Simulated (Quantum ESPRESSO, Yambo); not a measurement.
# Quasiparticle gap of Mg2Ge (Fm-3m) in Yambo, part 3 of 3

Wanted: ground state, empty states, screening and self-energy for Mg2Ge (Fm-3m).

Quantum ESPRESSO 7.5 and Yambo 5.3.0; PBE and many-body steps on it, plane waves. Known limits of the many-body steps: not at the basis limit; no spin-orbit coupling; coarse k mesh.

So far. Step 3 (Bands along the symmetry lines): The gap is 0.135 eV, as in the run before at this level. Step 4 (Empty states on the mesh, 4×4×4 mesh, 291 bands): On this mesh the gap is 0.135 eV.

The database entry behind the starting cell differs from later determinations by our own check (0.1 to 0.3 % short, probably kX units), so it need not match the best structure at ambient conditions.

### Step 6. Screening and self-energy, 4×4×4 mesh, 291 bands, screening to 244.9 eV

Now the one-shot GW correction: screening in the RPA, then the self-energy of the levels asked for.

This step: G0W0 on PBE, plane waves, norm-conserving pseudopotentials.

gw3.in reads:

```
HF_and_locXC
gw0
dyson
ppa
em1d
rim_cut
RandQpts= 1000000
RandGvec= 1 RL
EXXRLvcs= 116 Ry
VXCRLvcs= 464 Ry
Chimod= "HARTREE"
% BndsRnXp
 1 | 291 |
%
NGsBlkXp= 18 Ry
% LongDrXp
 1 | 1 | 1 |
%
% GbndRnge
 1 | 291 |
%
DysSolver= "n"
ExtendOut
PPAPntXp= 27.21138 eV
% QPkrange
 1 | 1 | 20 | 23 |
 7 | 7 | 20 | 23 |
%
```

Started as:

```sh
$ OMP_NUM_THREADS=1 mpirun -n 4 yambo -F gw3.in -J gw3 -C gw3 > gw3.log
```

The log of the run:

```text
 Yambo, version 5.3.0

 [02] CORE Variables Setup
 =========================

  [... cell, symmetries and grids as in the set-up ...]

  [02.05] Energies & Occupations
  ==============================

  [X] === General ===
  [X] Electronic Temperature                        :  0.000000  0.000000 [eV K]
  [X] Bosonic    Temperature                        :  0.000000  0.000000 [eV K]
  [X] Finite Temperature mode                       : no
  [X] El. density                                   :  0.64752E+24 [cm-3]
  [X] Fermi Level                                   :  7.521219 [eV]

  [X] === Gaps and Widths ===
  [X] Conduction Band Min                           :  0.134711 [eV]
  [X] Valence Band Max                              :  0.000000 [eV]
  [X] Filled Bands                                  :  21
  [X] Empty Bands                                   :   22  291
  [X] Direct Gap                                    :  1.045468 [eV]
  [X] Direct Gap localized at k                     :  1
  [X] Indirect Gap                                  :  0.134711 [eV]
  [X] Indirect Gap between kpts                     :   1   7
  [X] Last valence band width                       :  2.717375 [eV]
  [X] 1st conduction band width                     :  2.645847 [eV]

 [03] Transferred momenta grid and indexing
 ==========================================

 IBZ Q-points                                      :   8
 BZ  Q-points                                      :   64

 K/Q-points units:
 rlu = crystal or reduced units; cc = cartesian coordinates; iku = interal k-units

 Q [1]          [rlu]:  0.000000  0.000000  0.000000
 Q [2]          [rlu]: -0.35706E-16 -0.79505E-17  0.25000
 Q [3]          [rlu]:  0.15901E-16  0.15901E-16 -0.50000
 Q [4]          [rlu]: -0.10433E-16  0.25000      0.25000
 Q [5]          [rlu]: -0.12489E-16  0.25000      0.50000
 Q [6]          [rlu]:  0.13632E-16  0.25000     -0.25000
 Q [7]          [rlu]:  0.20865E-16 -0.50000     -0.50000
 Q [8]          [rlu]:  0.250000 -0.500000 -0.250000

 [04] Coloumb potential Random Integration (RIM)
 ===============================================

  [04.01] RIM initialization
  ==========================

  * Diagonal components only detected *

  8 x (sBL volume)        :  0.070837 [a.u.]
  sBZ random points       :  1000000
  Points outside the sBZ  :   7968281
  RL volume               :  0.566695 [a.u.]
  Integrated volume       :  0.568951 [a.u.]

  [04.02] RIM integrals
  =====================

  Gamma point sphere radius             :  0.075053 [a.u.]
  Points outside the sphere             :   800476
  [Int_sBZ(q=0) 1/q^2]*(Vol_sBZ)^(-1/3) =:  7.776341
                                 should be <:  7.795600

  Summary of Coulomb integrals for non-metallic bands |Q|[au] RIM/Bare

  Q [1] 0.100000E-4 0.997530 * Q [2] 0.225734 1.069186
  Q [4] 0.260655 1.068537 * Q [6] 0.368622 1.029949
  Q [5] 0.432248 1.023412 * Q [3] 0.451468 1.020404
  Q [7] 0.521311 1.016961 * Q [8] 0.582843 1.014075

 [05] Dipoles
 ============

  [05.01] Setup: observables and procedures
  =========================================

 [06] Dynamic Dielectric Matrix (PPA)
 ====================================

 [WR./gw3//ndb.pp]---------------------------------------------------------------
  Brillouin Zone Q/K grids (IBZ/BZ)                :    8   64    8   64
  RL vectors                                       :  10849 [WF]
  Coulomb cutoff potential                         : none
  Electronic Temperature                           :  0.000000 [K]
  Bosonic    Temperature                           :  0.000000 [K]
  PPA    diel. fun.  energies                      : Perdew, Burke & Ernzerhof(X)+Perdew, Burke & Ernzerhof(C)
  wavefunctions                                    : Perdew, Burke & Ernzerhof(X)+Perdew, Burke & Ernzerhof(C)
  Global Gauge                                     : length
  X matrix size                                    :   561
  X band range                                     :    1  291
  X e/h energy range                               : -1.000000 -1.000000 [eV]
  X Time ordering                                  : R
  X Hxc Kernel                                     : HARTREE
  X Drude frequency                                :  0.000000  0.000000
  X poles                                          :  100.0000 [o/o]
  RL vectors in the sum                            :  10849
  [r,Vnl] included                                 : yes
  Field direction                                  :  0.577350E-5  0.577350E-5  0.577350E-5
  BZ energy Double Grid                            : no
  BZ energy DbGd points                            : 0
  BZ Q point size factor                           : -1.000000
  X Optical Averaged directions                    : none

 [07] Local Exchange-Correlation + Non-Local Fock
 ================================================

 [VXC] Plane waves :   74129
 [EXS] Plane waves :   9305

 QP @ state[ 1 ] K range:  1  1
 QP @ state[ 1 ] b range:  20  23
 QP @ state[ 2 ] K range:   7   7
 QP @ state[ 2 ] b range:  20  23

 [xc] Functional : Perdew, Burke & Ernzerhof(X)+Perdew, Burke & Ernzerhof(C)
 [xc] LIBXC used to calculate xc functional
  PP Number of Atomic Species                      :  2
  NLCC RL compoments                               :   74129
  PP Number of Atomic Species                      :  2
  NLCC RL compoments                               :   74129

 [xc] E_xc :  -39.00944 [Ha]
      E_xc :  -78.01889 [Ry]

  Local XC kind (lXC) : Perdew, Burke & Ernzerhof(X)+Perdew, Burke & Ernzerhof(C)
  Non-Local XC kind (nlXC) : Hartree-Fock

  Corrections @ K [1] :  [eV]
 <20|nlXC|20> = -12.52085 -0.42756E-17 <20|lXC|20> = -11.37913  0.23589E-16
 <21|nlXC|21> = -12.52091 -0.25586E-17 <21|lXC|21> = -11.37913 -0.82564E-16
 <22|nlXC|22> = -7.403091  0.70100E-17 <22|lXC|22> = -11.24699 -0.94338E-16
 <23|nlXC|23> = -5.742571  0.18099E-17 <23|lXC|23> = -9.833212  0.37765E-15

  Corrections @ K [7] :  [eV]
 <20|nlXC|20> = -12.55217 -0.37150E-18 <20|lXC|20> = -10.54796  0.41340E-16
 <21|nlXC|21> = -12.55218 -0.11514E-16 <21|lXC|21> = -10.54796  0.71040E-16
 <22|nlXC|22> = -4.872868 -0.59898E-17 <22|lXC|22> = -8.133529  0.70808E-16
 <23|nlXC|23> = -6.268955 -0.14700E-17 <23|lXC|23> = -9.742905  0.41303E-16

 [08] Dyson equation: Newton solver
 ==================================

  [08.01] G0W0 (W PPA)
  ====================

  [  GW  ] Bands range     :    1  291
  [GW/PPA] G damping       :  0.100000 [eV]

  QP @ state[ 1 ] K range:  1  1
  QP @ state[ 1 ] b range:  20  23
  QP @ state[ 2 ] K range:   7   7
  QP @ state[ 2 ] b range:  20  23

   Sc/G bands                                       :    1  291
   Sc/G damping                                     :  0.100000 ev
   Sc bands terminator                              : no
   Sx RL components                                 :   9305

   QP @ state[ 1 ] K range                          :  1  1
   QP @ state[ 1 ] b range                          :  20  23
   QP @ state[ 2 ] K range                          :   7   7
   QP @ state[ 2 ] b range                          :  20  23
   GF energies kind                                 : Perdew, Burke & Ernzerhof(X)+Perdew, Burke & Ernzerhof(C)
   GF WF`s kind                                     : Perdew, Burke & Ernzerhof(X)+Perdew, Burke & Ernzerhof(C)
   Xs energies kind                                 : Perdew, Burke & Ernzerhof(X)+Perdew, Burke & Ernzerhof(C)
   Xs WF`s kind                                     : Perdew, Burke & Ernzerhof(X)+Perdew, Burke & Ernzerhof(C)

 [11] Game Over & Game summary
```

Numbers from this step:

- G0W0 gap on the points computed: 0.5375 eV
- starting gap on the mesh: 0.1347 eV
- k of the valence top: 0, 0, 0
- k of the conduction bottom: 0, -0.5, -0.5
- least direct G0W0 gap on the computed points: 1.621 eV
- Z at the valence top: 0.7770
- Z at the conduction bottom: 0.7899

The gap on the mesh goes from 0.13 eV to 0.54 eV, a correction of +0.40 eV.

Limits: finite bands, cutoff and mesh; no spin-orbit coupling; coarse k mesh. v1 is the top filled band, c1 the lowest empty one. Levels before and after the correction, in eV, zero at the valence-band top of each column:

```
           conduction bottom  valence top
Kohn-Sham               0.13         0.00
     G0W0               0.54         0.00
```

```
                         level  energy (eV)
Kohn-Sham              Γ v2-v1        0.000
Kohn-Sham                 Γ c1        1.045
Kohn-Sham                 Γ c2        2.810
Kohn-Sham  (0 -0.5 -0.5) v2-v1       -2.022
Kohn-Sham     (0 -0.5 -0.5) c1        0.135
Kohn-Sham     (0 -0.5 -0.5) c2        0.543
     G0W0              Γ v2-v1        0.000
     G0W0                 Γ c1        1.621
     G0W0                 Γ c2        3.410
     G0W0  (0 -0.5 -0.5) v2-v1       -2.098
     G0W0     (0 -0.5 -0.5) c1        0.538
     G0W0     (0 -0.5 -0.5) c2        1.032
```

### Step 7. Where the time went

Times are wall times on the hardware named with each run, good to a factor of about two.

```
                          step    time  memory (GiB)
                  ground state    13 s          0.46
bands along the symmetry lines   9.2 s          0.35
      empty states on the mesh    49 s           1.1
```

### Step 8. What came out

```json
{
  "PBE gap": "0.13 eV, indirect",
  "G0W0 gap on the mesh": "0.54 eV",
  "GW settings": "4×4×4 mesh, 291 bands, screening to 244.9 eV, Godby-Needs plasmon pole",
  "known limits": "not at the basis limit; no spin-orbit coupling; coarse k mesh"
}
```

In words: G0W0 moves the gap on the mesh from 0.13 eV to 0.54 eV (+0.40 eV), with Z of 0.78 and 0.79 at the edges. Only 2 of the mesh's irreducible points were corrected, so a valley elsewhere could overtake. The dearest step here is «screening and self-energy». Bands and cutoff are finite, so the gap is not at the basis limit. The miss can reach some tenths of an eV and take either sign; the mesh is an error of its own. In the G0W0 run levels were corrected at 2 k points alone, so a gap called «on the mesh» is the least over those, and an edge elsewhere would be missed. The 4×4×4 mesh is coarse for this cell, which bears on the long-range parts of exchange and screening. The many-body steps are scalar-relativistic: spin-orbit coupling is not in them.

[Paths, hosts, dates, memory and timing lines, banners, echoed tables and standing remarks are left out of the program output.]

[Logs are printed without paths, hosts, clocks, repeated set-up lines and the standing remarks that a program may print on its own settings, such as how far it seeks lower states.]

[Runs of the session that timed out or met a known fault of the program may be left out.]

[Hosts, paths, dates, database ids (printed as entryN), source tags and the programs' standing remarks are cut or masked in the printed files.]
